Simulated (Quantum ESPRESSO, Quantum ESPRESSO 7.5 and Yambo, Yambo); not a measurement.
# A GW chain in Yambo: MoSeS (2H monolayer (Janus))

Aim: the G0W0 gap of MoSeS (2H monolayer (Janus)) on PBE with spin-orbit coupling, step by step.

Program: Quantum ESPRESSO 7.5 and Yambo 5.3.0. Level of theory: PBE and many-body steps on it, plane waves. Results are calculated unless marked as measured.

**What was measured.**

- Gap 1.755 eV: optical gap, A-exciton transition energy from PL; photoluminescence; 77 K; monolayer (exfoliated MoSe2 monolayer thermally sulfurized at 800 C) on SiO2/Si (“Lifetime of Excitons in Janus Monolayer MoSSe Prepared from Exfoliated MoSe2”, 2021, arxiv:2112.11211).

### Step 1. The starting structure

The cell holds 3 atoms: 1 Mo, 1 S and 1 Se. Its edges and angles: a = 3.572 Å, b = 3.572 Å, c = 16.000 Å, α = 90.0°, β = 90.0°, γ = 120.0°. It derives from  ([{'formula': 'MoS2', 'spacegroup': 194, 'source': 'prototype of the bulk crystal'}, {'formula': 'MoSe2', 'spacegroup': 194, 'source': 'prototype of the bulk crystal'}]). Vacuum lies along c.

The start is a generated structure, not a measured one.

### Step 2. Relaxation

This step: Quantum ESPRESSO 7.5; DFT, PBE, plane waves, norm-conserving pseudopotentials.

A relaxation at this level of theory: leftover forces would pass straight into the levels.

Input file pw.in:

```
&control
  calculation = 'vc-relax'
  prefix = 'x'
  outdir = 'o'
  pseudo_dir = 'pseudo'
  forc_conv_thr = 4e-4
  nstep = 60
/
&system
  ibrav = 0
  nat = 3
  ntyp = 3
  ecutwfc = 98.89999999999999
  nbnd = 23
  force_symmorphic = .true.
  occupations = 'smearing'
  smearing = 'fd'
  degauss = 0.002
/
&electrons
  conv_thr = 1e-9
  electron_maxstep = 80
  mixing_beta = 0.5
/
&ions
/
&cell
  press_conv_thr = 0.3
  cell_dofree = '2Dxy'
/
ATOMIC_SPECIES
  Mo 95.95 Mo.upf
  S 32.06 S.upf
  Se 78.971 Se.upf
CELL_PARAMETERS angstrom
  3.5719365950 -0.0000000000 0.0000000000
  -1.7859682975 3.0933878320 0.0000000000
  0.0000000000 0.0000000000 16.0000000000
ATOMIC_POSITIONS crystal
  Mo 0.3333333333 0.6666666667 0.5000000000
  S 0.6666666667 0.3333333333 0.6089862544
  Se 0.6666666667 0.3333333333 0.3910137456
K_POINTS automatic
  9 9 1 0 0 0
```

Run with:

```
$ OMP_NUM_THREADS=1 mpirun -n 8 pw.x -nk 8 -in pw.in > pw.out
```

Output:

```text
Program PWSCF v.7.5 starts

     This program is part of the open-source Quantum ESPRESSO suite
     for quantum simulation of materials; please cite
         "P. Giannozzi et al., J. Phys.:Condens. Matter 21 395502 (2009);
         "P. Giannozzi et al., J. Phys.:Condens. Matter 29 465901 (2017);
         "P. Giannozzi et al., J. Chem. Phys. 152 154105 (2020);
     in publications or presentations arising from this work. More details at
     Message from routine setup:
     using ibrav=0 with symmetry is DISCOURAGED, use correct ibrav instead

     G-vector sticks info

     bravais-lattice index     =            0
     lattice parameter (alat)  =       6.7500  a.u.
     unit-cell volume          =    1193.0392 (a.u.)^3
     number of atoms/cell      =            3
     number of atomic types    =            3
     number of electrons       =        36.00
     number of Kohn-Sham states=           23
     kinetic-energy cutoff     =      98.9000  Ry
     charge density cutoff     =     395.6000  Ry
     scf convergence threshold =      1.0E-09
     mixing beta               =       0.5000
     number of iterations used =            8  plain     mixing
     energy convergence thresh.=      1.0E-04
     force convergence thresh. =      4.0E-04
     press convergence thresh. =      3.0E-01
     Exchange-correlation= PBE
                           (   1   4   3   4   0   0   0)
     nstep                     =           60

     celldm(1)=   6.749982  celldm(2)=   0.000000  celldm(3)=   0.000000
     celldm(4)=   0.000000  celldm(5)=   0.000000  celldm(6)=   0.000000

     crystal axes: (cart. coord. in units of alat)
               a(1) = (   1.000000  -0.000000   0.000000 )
               a(2) = (  -0.500000   0.866025   0.000000 )
               a(3) = (   0.000000   0.000000   4.479363 )

     reciprocal axes: (cart. coord. in units 2 pi/alat)
               b(1) = (  1.000000  0.577350 -0.000000 )
               b(2) = (  0.000000  1.154701 -0.000000 )
               b(3) = ( -0.000000 -0.000000  0.223246 )
     Pseudo is Norm-conserving + core correction, Zval = 14.0
     Generated using ONCVPSP code by D. R. Hamann
     Using radial grid of 1640 points,  6 beta functions with:
     Pseudo is Norm-conserving + core correction, Zval =  6.0
     Generated using ONCVPSP code by D. R. Hamann
     Using radial grid of 1146 points,  6 beta functions with:
     Pseudo is Norm-conserving + core correction, Zval = 16.0
     Generated using ONCVPSP code by D. R. Hamann
     Using radial grid of 1214 points,  6 beta functions with:
     Mo               14.00    95.95000     Mo( 1.00)
     S                 6.00    32.06000     S ( 1.00)
     Se               16.00    78.97100     Se( 1.00)

      6 Sym. Ops. (no inversion) found

   Cartesian axes

[...]
Cartesian axes

     site n.     atom                  positions (alat units)
         1        Mo     tau(   1) = (  -0.0000000   0.5256524   2.2562197  )
         2        S      tau(   2) = (   0.4552283   0.2628262   2.6839806  )
         3        Se     tau(   3) = (   0.4552283   0.2628262   1.7788439  )

     number of k points=    12  Fermi-Dirac smearing, width (Ry)=  0.0020
                       cart. coord. in units 2pi/alat
[...]
k(   11) = (   0.2440778   0.5636734   0.0000000), wk =   0.2962963
        k(   12) = (   0.3661166   0.6341326   0.0000000), wk =   0.0493827

     Dense  grid:   131657 G-vectors     FFT dimensions: (  40,  40, 192)

     Initial potential from superposition of free atoms

     starting charge      35.9985, renormalised to      36.0000
     Starting wfcs are   23 randomized atomic wfcs

     per-process dynamical memory:   102.7 Mb

     Self-consistent Calculation

[...]
total energy              =    -405.27339067 Ry
[...]
iteration # 13     ecut=    98.90 Ry     beta= 0.50

     total energy              =    -405.27339067 Ry
     estimated scf accuracy    <          1.1E-11 Ry

     iteration # 14     ecut=    98.90 Ry     beta= 0.50

     End of self-consistent calculation

          k = 0.0000 0.0000 0.0000 ( 16463 PWs)   bands (ev):

[...]
-0.0452   0.9450   3.4916   3.6400   3.8663   4.1458   6.2140

          k =-0.0000 0.2818 0.0000 ( 16439 PWs)   bands (ev):

   -59.8112 -46.4363 -46.4343 -46.3838 -46.3834 -46.3631 -33.9382 -33.9010
   -33.8053 -12.5196 -11.5600  -3.7921  -2.6062  -2.0646  -1.2737  -0.4964
    -0.2619   0.5229   2.9724   3.4467   3.7123   4.6274   6.8783

          k =-0.0000 0.4228 0.0000 ( 16415 PWs)   bands (ev):

     [... further k-points ...]

     the Fermi energy is     1.6127 ev

!    total energy              =    -405.27339067 Ry
     estimated scf accuracy    <          3.6E-12 Ry
     smearing contrib. (-TS)   =      -0.00000000 Ry
     internal energy E=F+TS    =    -405.27339067 Ry

     The total energy is F=E-TS. E is the sum of the following terms:
     one-electron contribution =   -1460.59415562 Ry
     hartree contribution      =     729.53588121 Ry
     xc contribution           =     -75.41868164 Ry
     ewald contribution        =     401.20356538 Ry

     convergence has been achieved in  14 iterations

     Forces acting on atoms (cartesian axes, Ry/au):

[...]
atom    2 type  2   force =    -0.00000000    0.00000000   -0.00006415
     atom    3 type  3   force =     0.00000000   -0.00000000    0.00002878

     Total force =     0.000079     Total SCF correction =     0.000010
     SCF correction compared to forces is large: reduce conv_thr to get better values

     Computing stress (Cartesian axis) and pressure

          total   stress  (Ry/bohr**3)                   (kbar)     P=       -0.03
[...]
-0.00000000  -0.00000002   0.00000000           -0.00       -0.00        0.00
   0.00000000   0.00000000  -0.00000064            0.00        0.00       -0.09

     XML data file, charge density, pseudopotentials, collected wavefunctions

=------------------------------------------------------------------------------=
   JOB DONE.
=------------------------------------------------------------------------------=
```

Elapsed: 3 min, on 8 MPI ranks of Arm Neoverse V2, shared host; peak memory 1.4 GiB.

The steps of the relaxation:

| step | energy less that of the first step (eV) | largest force (eV/Å) | volume (Å³) |
| --- | --- | --- | --- |
| 1 | 0.0000 | 3.1555 | 176.79 |
| 2 | -0.4965 | 2.4412 | 172.14 |
| 3 | -0.9426 | 1.3248 | 166.36 |
| 4 | -1.2464 | 0.9713 | 156.46 |
| 5 | -1.2815 | 0.6771 | 154.93 |
| 6 | -1.3083 | 0.5098 | 153.25 |
| 7 | -1.3390 | 0.4607 | 150.76 |
| 8 | -1.3615 | 0.2697 | 147.06 |
| 9 | -1.3633 | 0.1359 | 146.53 |
| 10 | -1.3637 | 0.0212 | 146.49 |
| 11 | -1.3637 | 0.0017 | 146.55 |
| 12 | -1.3632 | 0.0016 | 146.55 |

```
cell as run  before  after  change
      a (Å)   3.572  3.252  -9.0 %
      b (Å)   3.572  3.252  -9.0 %
```

The atoms that moved most (Å, along periodic axes as changes of fractional coordinates times the final cell, across vacuum about the mean position):

```
atom     dx     dy      dz  length
  S2  0.000  0.000  -0.157   0.157
 Se3  0.000  0.000   0.098   0.098
 Mo1  0.000  0.000   0.059   0.059
```

Final coordinates:

```
CELL_PARAMETERS angstrom
3.25209 0.00000 0.00000
-1.62605 2.81640 0.00000
0.00000 0.00000 16.00000
ATOMIC_POSITIONS crystal
Mo 0.33333 0.66667 0.50369
S 0.66667 0.33333 0.59919
Se 0.66667 0.33333 0.39712
```

### Step 3. Ground state

The ground-state density comes first.

This step: DFT, PBE with spin-orbit coupling, plane waves, norm-conserving pseudopotentials.

Input file pw.in:

```
&control
  calculation = 'scf'
  prefix = 'x'
  outdir = 'o'
  pseudo_dir = 'pseudo'
  tprnfor = .true.
  tstress = .true.
/
&system
  ibrav = 0
  nat = 3
  ntyp = 3
  ecutwfc = 104.0
  nbnd = 54
  force_symmorphic = .true.
  noncolin = .true.
  lspinorb = .true.
/
&electrons
  conv_thr = 1e-10
  electron_maxstep = 80
  mixing_beta = 0.5
/
ATOMIC_SPECIES
  Mo 95.95 Mo.upf
  S 32.06 S.upf
  Se 78.971 Se.upf
CELL_PARAMETERS angstrom
  3.2520935078 0.0000000001 0.0000000000
  -1.6260467539 2.8163955932 0.0000000000
  0.0000000000 0.0000000000 16.0000000000
ATOMIC_POSITIONS crystal
  Mo 0.3333333333 0.6666666667 0.5036921170
  S 0.6666666667 0.3333333333 0.5991880264
  Se 0.6666666667 0.3333333333 0.3971198566
K_POINTS automatic
  12 12 1 0 0 0
```

Output:

```text
[banner, memory and clock lines left out]
Program PWSCF v.7.5 starts

     Message from routine setup:
     using ibrav=0 with symmetry is DISCOURAGED, use correct ibrav instead

     G-vector sticks info

     bravais-lattice index     =            0
     lattice parameter (alat)  =       6.1456  a.u.
     unit-cell volume          =     988.9476 (a.u.)^3
     number of atoms/cell      =            3
     number of atomic types    =            3
     number of electrons       =        44.00
     number of Kohn-Sham states=           54
     kinetic-energy cutoff     =     104.0000  Ry
     charge density cutoff     =     416.0000  Ry
     scf convergence threshold =      1.0E-10
     mixing beta               =       0.5000
     number of iterations used =            8  plain     mixing
     Exchange-correlation= PBE
                           (   1   4   3   4   0   0   0)
     Non magnetic calculation with spin-orbit

     celldm(1)=   6.145566  celldm(2)=   0.000000  celldm(3)=   0.000000
     celldm(4)=   0.000000  celldm(5)=   0.000000  celldm(6)=   0.000000

     crystal axes: (cart. coord. in units of alat)
               a(1) = (   1.000000   0.000000   0.000000 )
               a(2) = (  -0.500000   0.866025   0.000000 )
               a(3) = (   0.000000   0.000000   4.919908 )

     reciprocal axes: (cart. coord. in units 2 pi/alat)
               b(1) = (  1.000000  0.577350 -0.000000 )
               b(2) = ( -0.000000  1.154701  0.000000 )
               b(3) = (  0.000000 -0.000000  0.203256 )
     Pseudo is Norm-conserving + core correction, Zval = 14.0
     Generated using ONCVPSP code by D. R. Hamann
     Using radial grid of 1640 points, 10 beta functions with:
     Pseudo is Norm-conserving + core correction, Zval =  6.0
     Generated using ONCVPSP code by D. R. Hamann
     Using radial grid of 1146 points, 10 beta functions with:
     Pseudo is Norm-conserving + core correction, Zval = 24.0
     Generated using ONCVPSP code by D. R. Hamann
     Using radial grid of 1214 points, 10 beta functions with:
     Mo               14.00    95.95000     Mo( 1.00)
     S                 6.00    32.06000     S ( 1.00)
     Se               24.00    78.97100     Se( 1.00)

      6 Sym. Ops. (no inversion) found

   Cartesian axes

     site n.     atom                  positions (alat units)
         1        Mo     tau(   1) = (  -0.0000000   0.5773503   2.4781187  )
         2        S      tau(   2) = (   0.5000000   0.2886751   2.9479498  )
         3        Se     tau(   3) = (   0.5000000   0.2886751   1.9537931  )

     number of k points=    19
                       cart. coord. in units 2pi/alat
        k(    1) = (   0.0000000   0.0000000   0.0000000), wk =   0.0069444
        k(    2) = (  -0.0000000   0.0962250   0.0000000), wk =   0.0416667
        k(    3) = (  -0.0000000   0.1924501   0.0000000), wk =   0.0416667
        k(    4) = (  -0.0000000   0.2886751   0.0000000), wk =   0.0416667
        k(    5) = (  -0.0000000   0.3849002   0.0000000), wk =   0.0416667
        k(    6) = (  -0.0000000   0.4811252   0.0000000), wk =   0.0416667
        k(    7) = (   0.0000000  -0.5773503   0.0000000), wk =   0.0208333
        k(    8) = (   0.0833333   0.1443376   0.0000000), wk =   0.0416667
        k(    9) = (   0.0833333   0.2405626   0.0000000), wk =   0.0833333
        k(   10) = (   0.0833333   0.3367877   0.0000000), wk =   0.0833333
     [... 7 further rows ...]
        k(   18) = (   0.2500000   0.5292377   0.0000000), wk =   0.0833333
        k(   19) = (   0.3333333   0.5773503   0.0000000), wk =   0.0138889

     Dense  grid:   141473 G-vectors     FFT dimensions: (  40,  40, 200)

     Initial potential from superposition of free atoms

     starting charge      43.9985, renormalised to      44.0000
     Starting wfcs are   54 randomized atomic wfcs

     per-process dynamical memory:   269.2 Mb

     Self-consistent Calculation

     iteration #  1     ecut=   104.00 Ry     beta= 0.50

     Threshold (ethr) on eigenvalues was too large:
     Diagonalizing with lowered threshold

     total energy              =    -839.06190018 Ry
     estimated scf accuracy    <       0.39716854 Ry

     iteration #  2     ecut=   104.00 Ry     beta= 0.50

     total energy              =    -838.97943885 Ry
     estimated scf accuracy    <       1.63687876 Ry

     iteration #  3     ecut=   104.00 Ry     beta= 0.50

     total energy              =    -839.22108304 Ry
     estimated scf accuracy    <       0.04588722 Ry

     iteration #  4     ecut=   104.00 Ry     beta= 0.50

     total energy              =    -839.22422018 Ry
     estimated scf accuracy    <       0.00276257 Ry

     iteration #  5     ecut=   104.00 Ry     beta= 0.50

     total energy              =    -839.22473314 Ry
     estimated scf accuracy    <       0.00115878 Ry

     iteration #  6     ecut=   104.00 Ry     beta= 0.50

     total energy              =    -839.22472418 Ry
     estimated scf accuracy    <       0.00055415 Ry

     iteration #  7     ecut=   104.00 Ry     beta= 0.50

     total energy              =    -839.22479172 Ry
     estimated scf accuracy    <       0.00000464 Ry

     iteration #  8     ecut=   104.00 Ry     beta= 0.50

     total energy              =    -839.22479317 Ry
     estimated scf accuracy    <       0.00000038 Ry

     iteration #  9     ecut=   104.00 Ry     beta= 0.50

     total energy              =    -839.22479325 Ry
     estimated scf accuracy    <       0.00000007 Ry

     iteration # 10     ecut=   104.00 Ry     beta= 0.50

     total energy              =    -839.22479327 Ry
     estimated scf accuracy    <          9.1E-09 Ry

     iteration # 11     ecut=   104.00 Ry     beta= 0.50

     total energy              =    -839.22479327 Ry
     estimated scf accuracy    <          5.0E-10 Ry

     iteration # 12     ecut=   104.00 Ry     beta= 0.50

     End of self-consistent calculation

          k = 0.0000 0.0000 0.0000 ( 17583 PWs)   bands (ev):

  -206.4936-206.4936-149.9711-149.9711-144.1186-144.1186-144.0808-144.0808
   -59.6542 -59.6542 -46.7768 -46.7768 -46.7304 -46.7304 -45.8928 -45.8928
   -45.8531 -45.8531 -45.8331 -45.8331 -35.3991 -35.3991 -32.9621 -32.9621
   -32.8285 -32.8285 -13.0194 -13.0194 -11.7370 -11.7370  -4.2904  -4.2904
    -1.3213  -1.3213  -1.2852  -1.2852  -0.7391  -0.7391  -0.1002  -0.1002
     0.0290   0.0290   1.1605   1.1605   3.8950   3.8950   3.9954   3.9954
     4.1964   4.1964   4.3881   4.3881   5.7401   5.7401

          k =-0.0000 0.0962 0.0000 ( 17629 PWs)   bands (ev):

  -206.4936-206.4936-149.9711-149.9711-144.1186-144.1186-144.0808-144.0808
   -59.6523 -59.6523 -46.7767 -46.7767 -46.7305 -46.7303 -45.8926 -45.8926
   -45.8531 -45.8531 -45.8331 -45.8329 -35.4046 -35.4044 -32.9644 -32.9640
   -32.8419 -32.8418 -12.9248 -12.9205 -11.6939 -11.6852  -4.1801  -4.1716
    -1.5761  -1.5536  -1.2335  -1.2218  -1.0192  -0.8928  -0.2155  -0.1726
     0.0349   0.1238   1.1119   1.1320   3.7371   3.7707   3.8953   3.8964
     4.0299   4.0612   4.2401   4.2600   5.9095   5.9191

          k =-0.0000 0.1925 0.0000 ( 17639 PWs)   bands (ev):

  -206.4936-206.4936-149.9711-149.9711-144.1186-144.1186-144.0808-144.0808
   -59.6472 -59.6472 -46.7764 -46.7764 -46.7305 -46.7302 -45.8921 -45.8921
   -45.8532 -45.8532 -45.8330 -45.8327 -35.4197 -35.4194 -32.9733 -32.9723
   -32.8751 -32.8749 -12.6504 -12.6420 -11.5628 -11.5468  -3.8876  -3.8679
    -2.1241  -2.1043  -1.5386  -1.4467  -1.0960  -1.0808  -0.4177  -0.4080
    -0.0097   0.0956   0.9054   0.9261   3.2716   3.2799   3.6714   3.7376
     3.7965   3.8221   4.5157   4.5170   6.3154   6.3247

          k =-0.0000 0.2887 0.0000 ( 17659 PWs)   bands (ev):

     [... further k-points ...]

     highest occupied, lowest unoccupied level (ev):     1.2342    2.7060

!    total energy              =    -839.22479327 Ry
     estimated scf accuracy    <          4.3E-11 Ry

     The total energy is the sum of the following terms:
     one-electron contribution =   -2617.34411915 Ry
     hartree contribution      =    1277.44422571 Ry
     xc contribution           =     -84.67498189 Ry
     ewald contribution        =     585.35008207 Ry

     convergence has been achieved in  12 iterations

     Forces acting on atoms (cartesian axes, Ry/au):

     atom    1 type  1   force =     0.00000000    0.00000000   -0.00001244
     atom    2 type  2   force =     0.00000000    0.00000000    0.00028135
     atom    3 type  3   force =    -0.00000000    0.00000000   -0.00026891

     Total force =     0.000389     Total SCF correction =     0.000026

     Computing stress (Cartesian axis) and pressure

          total   stress  (Ry/bohr**3)                   (kbar)     P=        0.70
   0.00000577  -0.00000000   0.00000000            0.85       -0.00        0.00
  -0.00000000   0.00000577   0.00000000           -0.00        0.85        0.00
   0.00000000   0.00000000   0.00000283            0.00        0.00        0.42

     XML data file, charge density, pseudopotentials, collected wavefunctions
```

Run time: 2 min. Hardware: 8 MPI ranks; peak memory 3.6 GiB; 16 min of CPU time.

Numbers from this step:

```yaml
total_energy: -11418.2350 eV
gap: 1.472 eV
k_of_the_valence_top: 0.3333, 0.3333, 0
k_of_the_conduction_bottom: 0.3333, 0.3333, 0
least_direct_gap: 1.472 eV
pressure: 0.07000 GPa
```

The gap is direct, at (0.333, 0.333, 0.000).

With these pseudopotential files and this cutoff the stress is not reliable, so the pressure is no result.

(Continued in part 2 of 3.)

[Paths, hosts, dates, memory and timing lines, banners, echoed tables and standing remarks are left out of the program output.]

[Logs are printed without paths, hosts, clocks, repeated set-up lines and the standing remarks that a program may print on its own settings, such as how far it seeks lower states.]

[Runs of the session that timed out or met a known fault of the program may be left out.]

[Hosts, paths, dates, database ids (printed as entryN), source tags and the programs' standing remarks are cut or masked in the printed files.]
